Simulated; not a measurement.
# H_i (bond centre, by O) in Li2O (Fm-3m), charge +1, part 2 of 2

One charge state (+1) of a hydrogen interstitial in Li2O (Fm-3m), run in a cell of 81 host atoms with 1 H put in.

Plane-wave PAW DFT, PBEsol; relaxation and single points of a defect supercell at fixed charge in a uniform background.

So far: Starting point; Relaxation, PBEsol.

## Step 3: Levels and charges at this geometry

Level of this step: plane-wave PAW DFT, PBEsol; single point of a charged defect supercell on the structure relaxed with PBEsol; PAW set soft_1.

Defect states can disperse in a cell of this size, so the energy is taken again at a 2×2×2 shifted mesh, on the relaxed structure. This run also reports how far each state near the gap is spread.

The sampling is now a 2×2×2 shifted mesh.

qp1.point/input.yaml

```yaml
crystal:
  checkpoint: "../qp1.relax.run"
  host: checkpoint
total_charge: 1
basis:
  ecutwfc: 420
  xc_grid: 2
hamiltonian:
  xc: pbesol
  pseudopotentials: { kind: paw, paw: { folder: soft_1 }, xc_functional: pbe }
kpoints:
  mp_grid: { grid: [2, 2, 2], shift: [0.5, 0.5, 0.5] }
scf:
  occupations: { method: fermi_dirac, width: 0.01 }
  max_iter: 80
output:
  forces: true
  eigenvalues: true
  charged_corrections:
    epsilon: 2.94
    static_epsilon: 7.44
    defect_position: [0.625, 0.291667, 0.625]
  eigenstates: { localisation: true }
  populations: true
  band_densities: [{ bands: [v1, v1] }, { bands: [c1, c1] }]
  write_density: true
  write_potential: true
  volumetric_format: npy
checkpoint:
  read: "../qp1.relax.run"
  write: "../qp1.point.run"
  compress: false
  write_wavefunctions: false
  write_every: 100000
```

Launch:

```
> dft run input.yaml --threads 4 --pin off --max-ram 7536MiB --backend cpu --events-out ev --progress --plain --runs-dir out
```

Numbers of over 12 decimals in the logs are rounded to 6 here.

The program printed:

```text
[...]
crystal.checkpoint: the structure is that of <dir>, a `relax` run, at its step 10: its result, under pbesol at a charge of 1 e; 82 atoms read, 0 with a starting moment; crystal.structure_sha256 for this input is
[...]
Crystal: 82 atoms, lattice volume = 647.690 Å³
Basis set: ecut = 420 eV, 12627 PW (Γ), exchange–correlation on 144×144×144 points (8 copies of the dense FFT grid, shifted against one another)
Bands: 244, of which v1, the nominal top of the filled ones, is band 162 counted from 1 (161 counted from 0)
Symmetry: 1 space group operations
[...]
k-points: 4 of 8 (time reversal used)
[...]
SCF iter   6: F=-26206.748160 eV  HF=-26206.748160 eV  |F-HF|=2.65e-8  |Δ(HF+E_count)|=   6.58e-8  Δρ=2.60e-6  dr2=3.39e-8  ethr=3.09e-11  ⟨swp⟩=22.2  Hψ=7836  notcnv=0
SCF 1 converged in 6 iterations: F = -26206.748160 eV  dr2 = 3.39e-8
[...]
SCF converged after 6 iterations
Free energy (F): -26206.748160 eV
[...]
Internal energy: -26206.748160 eV  (E = F + TS)
E sigma→0 (E₀):  -26206.748160 eV
Fermi energy:    5.352687 eV
[...]
--- Forces (eV/Å), atoms counted from 1 ---
  atom   1  Li     0.01082071     0.01126367     0.00414739
  atom   2  Li    -0.00791411    -0.01139815    -0.00682884
  [... 28 atoms left out ...]
  atom  31  Li     0.01244304     0.01236248     0.00844884
  [... 2 atoms left out ...]
  atom  34  Li     0.00704172     0.00734993     0.00772533
  [... 9 atoms left out ...]
  atom  44  Li    -0.01281197    -0.00808673    -0.00387862
  atom  45  O      0.00417593    -0.00406194    -0.00374563
  [... 16 atoms left out ...]
  atom  62  Li    -0.00757299    -0.00811522    -0.00488798
  atom  63  O     -0.00306687     0.00465652    -0.00500200
  [... 4 atoms left out ...]
  atom  68  Li    -0.00837034    -0.00849871    -0.00815893
  atom  69  O     -0.00305163    -0.00534072     0.00400882
  [... 2 atoms left out ...]
  atom  72  O      0.03917216    -0.00142287    -0.00230174
  [... 9 atoms left out ...]
  atom  82  H     -0.03791399     0.00557809     0.00431475
  max |Σ_I F_I| component: 1.30e-5 eV/Å
--- Charged-cell corrections in eV (Makov–Payne, q = +1.000 e, ε = 2.940 of the electrons, 7.440 with the ions) ---
[...]
E_corr1          = +0.817507  (monopole, q²α_M/2εL)
  F Makov-Payne    = n/a  (the rows are of the electrons' constant alone; dft place-levels tells what screens the charge)
[...]
--- Band table (eV) ---
[...]
[... further k-points left out ...]
--- Löwdin populations: 82 sites ---
  site symbol       q [e]
     0     Li      2.2815
     1     Li      2.2805
  [... 28 atoms left out ...]
    30     Li      2.2691
  [... 2 atoms left out ...]
    33     Li      2.2731
  [... 9 atoms left out ...]
    43     Li      2.2732
    44      O      7.2733
  [... 16 atoms left out ...]
    61     Li      2.2695
    62      O      7.2590
  [... 4 atoms left out ...]
    67     Li      2.2695
    68      O      7.2590
  [... 2 atoms left out ...]
    71      O      6.9492
  [... 9 atoms left out ...]
    81      H      0.7166
  spilling = 0.013067 (of n_electrons = 324.000000)
--- Band densities, each state counted as filled ---
  window                                       electrons  max residual (eV)  cut levels
  bands: [v1, v1]                               2.000000             3.4e-9           0
  bands: [c1, c1]                               2.000000             1.6e-4           0
```

Elapsed: 22 s, on 4 threads of Intel Xeon 6975P-C (Granite Rapids), shared host; peak memory 3.1 GiB; 83 s of CPU time.

In the SCF lines HF is the Harris–Foulkes energy and dr2 the Hartree energy of the density residual, in eV; the loop may stop once dr2 is under the threshold and the program's other checks hold. Hψ counts applications of the Hamiltonian.

Under PBEsol at a 2×2×2 shifted mesh the largest force component on this structure is 0.04 eV/Å.

States next to the filling edge at the first k-point, on the run's own zero (eigenstates.tsv). The participation number counts the atoms that a state is spread over, of 82; bands count from 0.

```csv
spin,band,energy (eV),occupation,participation,largest share on,share
both,156,2.665,2.00,25.7,O6,0.09
both,157,2.736,2.00,33.3,O21,0.05
both,158,2.746,2.00,33.4,O33,0.04
both,159,2.759,2.00,27.4,O48,0.07
both,160,2.944,2.00,30.0,O48,0.05
both,161,2.954,2.00,30.3,O48,0.05
both,162,7.755,0.00,13.7,H82,0.22
both,163,8.532,0.00,74.3,Li31,0.02
both,164,8.606,0.00,75.8,Li62,0.02
both,165,8.614,0.00,71.8,Li17,0.02
both,166,8.907,0.00,74.7,H82,0.03
```

Under PBEsol at the first k-point of a 2×2×2 shifted mesh, the highest filled state is spread over 30 of 82 atoms, and the lowest empty one, 4.80 eV above it, is spread over 14 of 82 atoms.

Löwdin populations of the atoms near the centre, and their excess over far atoms of the same element, which can also hold differences between inequivalent host sites (the log counts sites from 0):

```csv
atom,distance from the centre (Å),electrons,excess
H82,0.88,0.717,-
O72,0.98,6.949,-0.321
Li31,1.25,2.269,-0.012
Li44,1.96,2.273,-0.008
Li62,2.11,2.269,-0.011
Li68,2.12,2.269,-0.011
O63,2.46,7.259,-0.012
O69,2.47,7.259,-0.012
```

Smooth density of the highest filled band in the ac plane at fractional y = 0.292, through the centre, with atoms of Li and O and H within 0.45 Å of it.

Ten steps, logarithmic in the rise over the least value, from '_' (-0.02 × 1e-2 Å⁻³) to '@' (7.78 × 1e-2 Å⁻³), each cell a mean:
```
++##**==::..____::++##**--..______..**%%**==::..____..
::====--::..______..====--::..______::==++--::..______
__..::::........____..::::....________..::::........__
____....__....::..____......____________..........::..
::..______..::----::..________________________..::----
++--..____..--++**++--..________..::..________..--++**
@@**--..__..::++%%@@**--..______..--==::______..::++%%
@@%%++::____..--##@@##==::______..::==--..______..--**
==**++--..______..==**==::..________......__________..
..----::....______..----::..____________..____________
__........____..____........__________________________
__________....::....__________......__________........
....______..--====--..______..::::::::..______..::----
==::..____..--++##**==..____..::==++==--..____..::==++
%%++::..__..--**@@@@##--..____..==##%%**--..____::==##
%%##==::____..--##@@@@++::..____::++%%%%++::..__..::**
++**++::..______::**##**--..______..++**++--..______..
..----::....______::====--::..______..--==--....______
__......__________..::::::..____..____........____..__
..__________......____....____......__________....::..
::..______..::----::..______..::::::::..______..------
++--..____..--==++++--..____..::==++==--..____..--++**
@@##==..__..::++%%%%**--..__..::++##%%**--..__..--++%%
@@@@**--..__..--##@@@@++::..__..--**@@@@**--..__..--**
```
Columns run along a (9.7 Å), rows up along c (9.7 Å). Atoms in or near the plane, at fractional coordinates: Li at (0.25, 0.25), Li at (0.25, 0.58), Li at (0.25, 0.92), O at (0.00, 0.00), O at (0.00, 0.34), O at (0.00, 0.67), Li at (0.58, 0.25), Li at (0.56, 0.58), Li at (0.58, 0.93), O at (0.33, 0.00), O at (0.33, 0.33), O at (0.33, 0.67), Li at (0.92, 0.25), Li at (0.94, 0.58) and more.

Smooth density of the lowest empty band in the ac plane at fractional y = 0.292, through the centre, with atoms of Li and O and H within 0.45 Å of it.

Ten steps, logarithmic in the rise over the least value, from '_' (0.00 Å⁻³) to '@' (0.36 Å⁻³), each cell a mean:
```
__________________..::..__________..::..______________
______________________________________________________
________________________....::::::::....______________
________________________..::::------::::..____________
________________________..::::--------::::..__________
________________________....::..........::....________
__________________________....__..++++==......________
__..____________..________......::##@@@@++__....______
____________________________......++@@@@**__....______
______________________________..----==++==----::..____
____________________________..__--++**####**++==::__..
________________________________..==++######**++--____
__________________________________..--++**##**++--..__
::______________________________..::::::==++++==::..::
++..____________________________..==**==..--====::::++
++..______________________________::++++::..::::....++
::__......______________________......::..____..____..
____........____________________......________________
______......____________________........________..____
______......______________________........____________
________......______________________......____________
________........____________________......____________
____________........______________........____________
________________....::..__________......______________
```
Columns run along a (9.7 Å), rows up along c (9.7 Å). Atoms in or near the plane, at fractional coordinates: Li at (0.25, 0.25), Li at (0.25, 0.58), Li at (0.25, 0.92), O at (0.00, 0.00), O at (0.00, 0.34), O at (0.00, 0.67), Li at (0.58, 0.25), Li at (0.56, 0.58), Li at (0.58, 0.93), O at (0.33, 0.00), O at (0.33, 0.33), O at (0.33, 0.67), Li at (0.92, 0.25), Li at (0.94, 0.58) and more.

Valence density in the ac plane at fractional y = 0.292, through the centre, with atoms of Li and O and H within 0.45 Å of it. It is the smooth field of the valence electrons, not physical close to the nuclei.

Ten even steps from '_' (0.1 e/Å³) to '@' (4.7 e/Å³), each cell a mean:
```
==++::__________..==++::__________::==++::__________..
__....____::++..__......____::==..__......____::++..__
____________==--______________--::______________==--__
______________________________________________________
______________________________________________________
..____________..::..____________......____________..::
**--__________::++**::__________::++**--__________..++
@@**::________..++@@**..________..++@@##::________..==
==++::__________::==++::__________::++**--__________..
......____::++..__......____::..____..--::______::::__
__________..++--____________::==______....______::==..
______________________________..__________________..__
______________________________________________________
..____________......____________..::..____________..::
**::__________::++++::__________::++**--__________::++
@@**::________..++@@**::________..++@@**::________..++
====::__________..==++::__________..====::__________..
......____::++..__......____::++..____....____..==..__
____________++--____________..++--______________==--__
______________________________________________________
______________________________________________________
..____________......____________......____________..::
**::__________::++++::__________::++++::__________::++
@@**::________..++@@##::________..++@@##::________..++
```
Columns run along a (9.7 Å), rows up along c (9.7 Å). Atoms in or near the plane, at fractional coordinates: Li at (0.25, 0.25), Li at (0.25, 0.58), Li at (0.25, 0.92), O at (0.00, 0.00), O at (0.00, 0.34), O at (0.00, 0.67), Li at (0.58, 0.25), Li at (0.56, 0.58), Li at (0.58, 0.93), O at (0.33, 0.00), O at (0.33, 0.33), O at (0.33, 0.67), Li at (0.92, 0.25), Li at (0.94, 0.58) and more.

From the caveats of place-levels on the PBEsol run of this state at a 2×2×2 shifted mesh, each cut to its opening words:

- charge +1: it parts from the run at its places by a charge that spreads by about 2 Å along one vector (1.4 Å or more is wide), by its potential at epsilon 2.94, taken for [...]
- charge +1: its displacements don't fall off away from the defect: farther atoms stand 0.015 Å off the host's places

## Step 4: Summary of results

```
charge                                                                 : +1
total moment                                                           : none, the run has no spin polarisation
energy gained in the first finished relaxation of this state as set up : 4.39 eV, from the start as set up
largest displacement from the places given at the start                : 0.88 Å
neighbours of H82                                                      : O 0.98, Li 1.85, Li 1.86, Li 1.86, Li 1.88, O 2.59, O 2.59, O 2.62, O 2.63 Å
highest filled state at the first k-point                              : spread over 30 of 82 atoms
lowest empty state at the first k-point                                : 4.80 eV above it, spread over 14 of 82 atoms
```

In words: At charge +1 the cell relaxes by 4.39 eV from its start (a figure that depends in part on that start) in its first finished relaxation; after the last one (PBEsol) atoms stand up to 0.88 Å from the places given at the start; at the first k-point the highest filled state is spread over 30 of 82 atoms and the lowest empty one lies 4.80 eV above it. place-levels (PBEsol) holds charge +1 at 0 μB, and puts (+1/0) at 3.15 eV (no change of the lowest state) above the valence top, with a gap of 4.88 eV. The energy fell by 4.386 eV from the randomly displaced start; against the sites as typed, H82 ends farthest off, by 0.88 Å, once the mean shift is taken out. H82 ends 0.88 Å from where it was put, so the defect's name tells the start alone. Against a neutral run at the same places, place-levels reads the difference in charge as wide (1.99 Å where it is widest against the cell, wide from 1.37 Å); the carrier so read can be that of either run. Keep in mind: PBEsol makes the gap too small and tends to spread out bound carriers.

[Logs are printed without paths, hosts, clocks, repeated set-up lines and the standing remarks that a program may print on its own settings, such as how far it seeks lower states.]

[Hosts, paths, dates, database ids (printed as entryN), source tags and the programs' standing remarks are cut or masked in the printed files.]

[A defect's name tells the site on which it was built; relaxed atoms can leave that site.]

[For some hosts the program warned that the k-mesh of the response run may be too coarse for force constants and the static dielectric constant; such warnings are not shown here.]
